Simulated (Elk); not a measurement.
# Does K2MnF4 carry moments in Elk?, part 2 of 2

Aim: find out whether K2MnF4 carries moments when they start parallel, and what they gain.

Elk 11.2.3 (patched build); PBE with U = 4.00 eV on Mn d; all-electron APW+lo, Dirac cores, scalar-relativistic bands.

So far. Step 2 (Order 1, typed as ferro +): After 19 cycles the largest moment stands at 4.51 μB.

### Step 3. Order 2, typed as no spin polarisation

A run without seeds gives the energy of the state without moments.

Contents of elk.in:

```
tasks
  0

xctype
  20

rgkmax
  7.0

nempty
  8

swidth
  0.001837

epsengy
  1e-05

maxscl
  100

lmaxi
  3

lmaxo
  10

lmaxapw
  10

sppath
  './'

avec
  -3.92545719638 3.92545719638 12.47713243383
  3.92545719638 -3.92545719638 12.47713243383
  3.92545719638 3.92545719638 -12.47713243383

atoms
  3
  'K.in'
  2
  0.3545995600 0.3545995600 0.0000000000   0.000000 0.000000 0.000000
  0.6454004400 0.6454004400 0.0000000000   0.000000 0.000000 0.000000
  'Mn.in'
  1
  0.0000000000 0.0000000000 0.0000000000   0.000000 0.000000 0.000000
  'F.in'
  4
  0.1597634600 0.1597634600 0.0000000000   0.000000 0.000000 0.000000
  0.8402365400 0.8402365400 0.0000000000   0.000000 0.000000 0.000000
  0.5000000000 0.0000000000 0.5000000000   0.000000 0.000000 0.000000
  0.0000000000 0.5000000000 0.5000000000   0.000000 0.000000 0.000000

ngridk
  8 8 8

dft+u
  1 1
  2 2 0.146997 0.000000
```

On the command line:

```bash
> OMP_NUM_THREADS=4 elk
```

Numbers of over 12 decimals in the logs are rounded to 6 here.

The program printed:

```text
Warning(init1): few empty states an atom for a second variation :    8.000000000
 they are its basis, with spin, DFT+U, afieldc (12 by default), in Hartree-Fock and RDMFT; 30 and more for pressures

--- INFO.OUT ---
┌─────────────────────────┐
│ Elk code version 11.2.3 │
└─────────────────────────┘

All units are atomic (Hartree, Bohr, etc.)

┌─────────────────────────────────────────────────┐
│ Ground-state run starting from atomic densities │
└─────────────────────────────────────────────────┘

Lattice vectors :
  -3.925457196       3.925457196       12.47713243
   3.925457196      -3.925457196       12.47713243
   3.925457196       3.925457196      -12.47713243

Species : 1 (K)
 parameters loaded from : K.in
 name : potassium
 nuclear charge    :   -19.00000000
 electronic charge :    19.00000000
 atomic mass :    71271.84090
 muffin-tin radius :    2.400000000
 number of radial points in muffin-tin :    993
 inner part over the whole radius :   0.9891652203E-02
 number on inner part of muffin-tin    :    697
 approximate nuclear radius :   0.6514746337E-04
 number of mesh points to nuclear radius :    319
 atomic positions (lattice), magnetic fields (Cartesian) :
  1 :   0.35459956  0.35459956  0.00000000    0.00000000  0.00000000  0.00000000
  2 :  -0.35459956 -0.35459956  0.00000000    0.00000000  0.00000000  0.00000000

Species : 2 (Mn)
 parameters loaded from : Mn.in
 name : manganese
 nuclear charge    :   -25.00000000
 electronic charge :    25.00000000
 atomic mass :    100145.9370
 muffin-tin radius :    2.113885743
 number of radial points in muffin-tin :    993
 inner part over the whole radius :   0.9861367131E-02
 number on inner part of muffin-tin    :    697
 approximate nuclear radius :   0.7074591925E-04
 number of mesh points to nuclear radius :    333
 atomic positions (lattice), magnetic fields (Cartesian) :
  1 :   0.00000000  0.00000000  0.00000000    0.00000000  0.00000000  0.00000000

Species : 3 (F)
 parameters loaded from : F.in
 name : fluorine
 nuclear charge    :   -9.000000000
 electronic charge :    9.000000000
 atomic mass :    34631.97045
 muffin-tin radius :    1.761571453
 number of radial points in muffin-tin :    593
 inner part over the whole radius :   0.9843005255E-02
 number on inner part of muffin-tin    :    408
 approximate nuclear radius :   0.5278478738E-04
 number of mesh points to nuclear radius :    176
 atomic positions (lattice), magnetic fields (Cartesian) :
  1 :   0.15976346  0.15976346  0.00000000    0.00000000  0.00000000  0.00000000
  2 :  -0.15976346 -0.15976346  0.00000000    0.00000000  0.00000000  0.00000000
  3 :   0.50000000  0.00000000  0.50000000    0.00000000  0.00000000  0.00000000
  4 :   0.00000000  0.50000000  0.50000000    0.00000000  0.00000000  0.00000000

Total number of atoms per unit cell :    7
Total muffin-tin volume :    246.9689541
 ratio of muffin-tin to unit cell volume :   0.3211345955

Spin treatment :
 spin-unpolarised

Number of Bravais lattice symmetries :   16
Number of crystal symmetries         :   16
Crystal has inversion symmetry
Real symmetric eigensolver will be used

k-point grid :      8     8     8
k-point offset :    0.000000000       0.000000000       0.000000000
k-point set is reduced with full crystal symmetry group
Total number of k-points :       59

Muffin-tin radius times maximum |G+k| :    7.000000000
 using average radius
Maximum |G+k| for APW functions       :    3.509985519
Maximum (1/2)|G+k|²                   :    6.159999172
Maximum |G| for potential and density :    12.00000000
Constant for pseudocharge density :    7
 order of it for each species :   14  14  14
 order of it for pair densities of each species (exact exchange by exxq0 0: 18) :   14  11   6
Radial integration step length :    1

G-vector grid sizes :     54    54    54
Number of G-vectors :    22339

Maximum angular momentum used for
 APW functions            :   10
 outer part of muffin-tin :   10
 inner part of muffin-tin :    3

Number of empty states         :     56
Total number of valence states :     87
Total number of core states    :     38

Third-order local-orbitals added for an l without core states : T
Total number of local-orbitals :     83

Exchange-correlation functional :     20     0     0
 Perdew-Burke-Ernzerhof, Phys. Rev. Lett. 77, 3865 (1996)
 gradient requirement :    1
 generalised gradient approximation (GGA)

DFT+U calculation
 fully localised limit (FLL)
 see Phys. Rev. B 52, R5467 (1995)
 species : 2 (Mn), l = 2, U =   0.14699700, J =   0.00000000

Smearing type :    3
 Fermi-Dirac
Smearing width :   0.1837000000E-02
Effective electronic temperature (K) :    580.0787206

Mixing type :    3
 Broyden mixing, J. Phys. A: Math. Gen. 17, L317 (1984)

Kohn-Sham potential initialised from atomic data

┌──────────────────────────────┐
│ Self-consistent loop started │
└──────────────────────────────┘

┌─────────────────┐
│ Loop number : 1 │
└─────────────────┘

Energies :
 Fermi                       :    -0.48335187492487E-02
 sum of occupied eigenvalues :     -1584.9941922129
 electron kinetic            :      2789.0778468722
 core electron kinetic       :      2495.2128985030
 Coulomb                     :     -5391.0326089957
 Coulomb potential           :     -4150.3751655712
 nuclear-nuclear             :     -423.45771148281
 electron-nuclear            :     -5797.0251651002
 Hartree                     :      829.45026758728
 Madelung                    :     -3315.8450262101
 xc potential                :     -223.69687351387
 exchange                    :     -157.65183108047
 correlation                 :     -3.875558
 DFT+U                       :     0.240527
 electron entropic           :    -0.30267233742366E-02
 total energy                :     -2763.2446514497

Density of states at Fermi energy :    287.1172392
 (states/Hartree/unit cell)

Estimated indirect band gap :   0.7298241973E-03
 from k-point 24 to k-point 21
Estimated direct band gap   :   0.1045661844E-02
 at k-point 32

Charges :
 core                        :    38.00000000
 valence                     :    61.00000000
 interstitial                :    5.886068826
 muffin-tins (core leakage)
  species : 1 (K)
   atom 1                    :    17.52909192     ( -0.1022811524E-06)
   atom 2                    :    17.52909192     ( -0.1022811524E-06)
  species : 2 (Mn)
   atom 1                    :    22.93957590     ( -0.2172932252E-06)
  species : 3 (F)
   atom 1                    :    8.804883962     ( -0.2846835745E-06)
   atom 2                    :    8.804883962     ( -0.2846835745E-06)
   atom 3                    :    8.753201753     ( -0.2846798068E-06)
   atom 4                    :    8.753201753     ( -0.2846798068E-06)
 total in muffin-tins        :    93.11393117
 total calculated charge     :    99.00000971
 total charge                :    99.00000000
 error                       :   0.9713476302E-05

[... earlier loops left out ...]

┌──────────────────┐
│ Loop number : 21 │
└──────────────────┘

Energies :
 Fermi                       :     0.99556171526232E-01
 sum of occupied eigenvalues :     -1572.4802643432
 electron kinetic            :      2784.6825155605
 core electron kinetic       :      2494.6617383247
 Coulomb                     :     -5386.6394431695
 Coulomb potential           :     -4149.0725929433
 nuclear-nuclear             :     -423.45771148281
 electron-nuclear            :     -5789.3879297640
 Hartree                     :      826.20619807740
 Madelung                    :     -3312.1031466978
 xc potential                :     -208.09018696039
 exchange                    :     -157.01450419334
 correlation                 :     -3.872295
 DFT+U                       :     0.255864
 electron entropic           :    -0.22448689674727E-02
 total energy                :     -2762.5901078515

Density of states at Fermi energy :    215.3662016
 (states/Hartree/unit cell)

Estimated indirect band gap :   0.3964505118E-04
 from k-point 18 to k-point 20
Estimated direct band gap   :   0.8960273677E-03
 at k-point 18

Charges :
 core                        :    38.00000000
 valence                     :    61.00000000
 interstitial                :    6.356943447
 muffin-tins (core leakage)
  species : 1 (K)
   atom 1                    :    17.60589760     ( -0.1016287285E-06)
   atom 2                    :    17.60589760     ( -0.1016287285E-06)
  species : 2 (Mn)
   atom 1                    :    23.05323984     ( -0.2172920723E-06)
  species : 3 (F)
   atom 1                    :    8.579627153     ( -0.2846566551E-06)
   atom 2                    :    8.579627153     ( -0.2846566551E-06)
   atom 3                    :    8.609383605     ( -0.2846539950E-06)
   atom 4                    :    8.609383605     ( -0.2846539950E-06)
 total in muffin-tins        :    92.64305655
 total calculated charge     :    99.00000907
 total charge                :    99.00000000
 error                       :   0.9065170275E-05

┌──────────────────────────────┐
│ Self-consistent loop stopped │
└──────────────────────────────┘

Wrote STATE.OUT
```

The job ended after 6.7 min (4 threads of Arm Neoverse V2, shared host; peak memory 0.71 GiB).

Read from the output:

```yaml
density_of_states_at_the_fermi_level: 7.915 states/eV/cell
final_state: non-magnetic (no spin polarisation)
```

It lies 4449 meV a seeded atom over the first start.

### Step 4. Ranking

These are free energies at a smearing of 0.05 eV, so its entropy term is in the differences. They are divided by the number of seeded atoms, so that cells of unlike size compare.

Orders:

| start | final state | typed order kept | energy over the lowest (meV a seeded atom) | largest sphere moment (μB) | net moment (μB a primitive cell) | DOS at the Fermi level (states/eV a primitive cell) | mesh matched | CPU time (s) |
| --- | --- | --- | --- | --- | --- | --- | --- | --- |
| ferro + | ferromagnetic | yes | 0 | 4.513 | 5 | 0 | yes | 5089 |
| no spin polarisation | non-magnetic | - | 4449 | 0 | 0 | 7.915 | yes | 1520 |

### Step 5. Summary of results

* lower run: with moments
* largest site moment: 4.51 μB
* run without spin seeds, over the lowest: 4449 meV a seeded atom

**Reading.** The crystal holds moments, up to 4.51 μB, and gains 4449 meV a seeded atom by them. Under a U a spinless open shell is left with part-filled orbitals, which the U penalises, so its energy is no clean measure of what the moments gain. No antiferromagnetic order was tried, so the session says nothing on how the moments order.

[Logs and program files are shortened in this print: banners, set-up blocks, solver, clock and traceback lines can be left out without a mark of their own.]

[Logs are printed without paths, hosts, clocks, repeated set-up lines and the standing remarks that a program may print on its own settings, such as how far it seeks lower states.]

[Hosts, paths, dates, database ids (printed as entryN), source tags and the programs' standing remarks are cut or masked in the printed files.]

[Where a cell is said to come from a database of computed structures, the database is the Materials Project.]
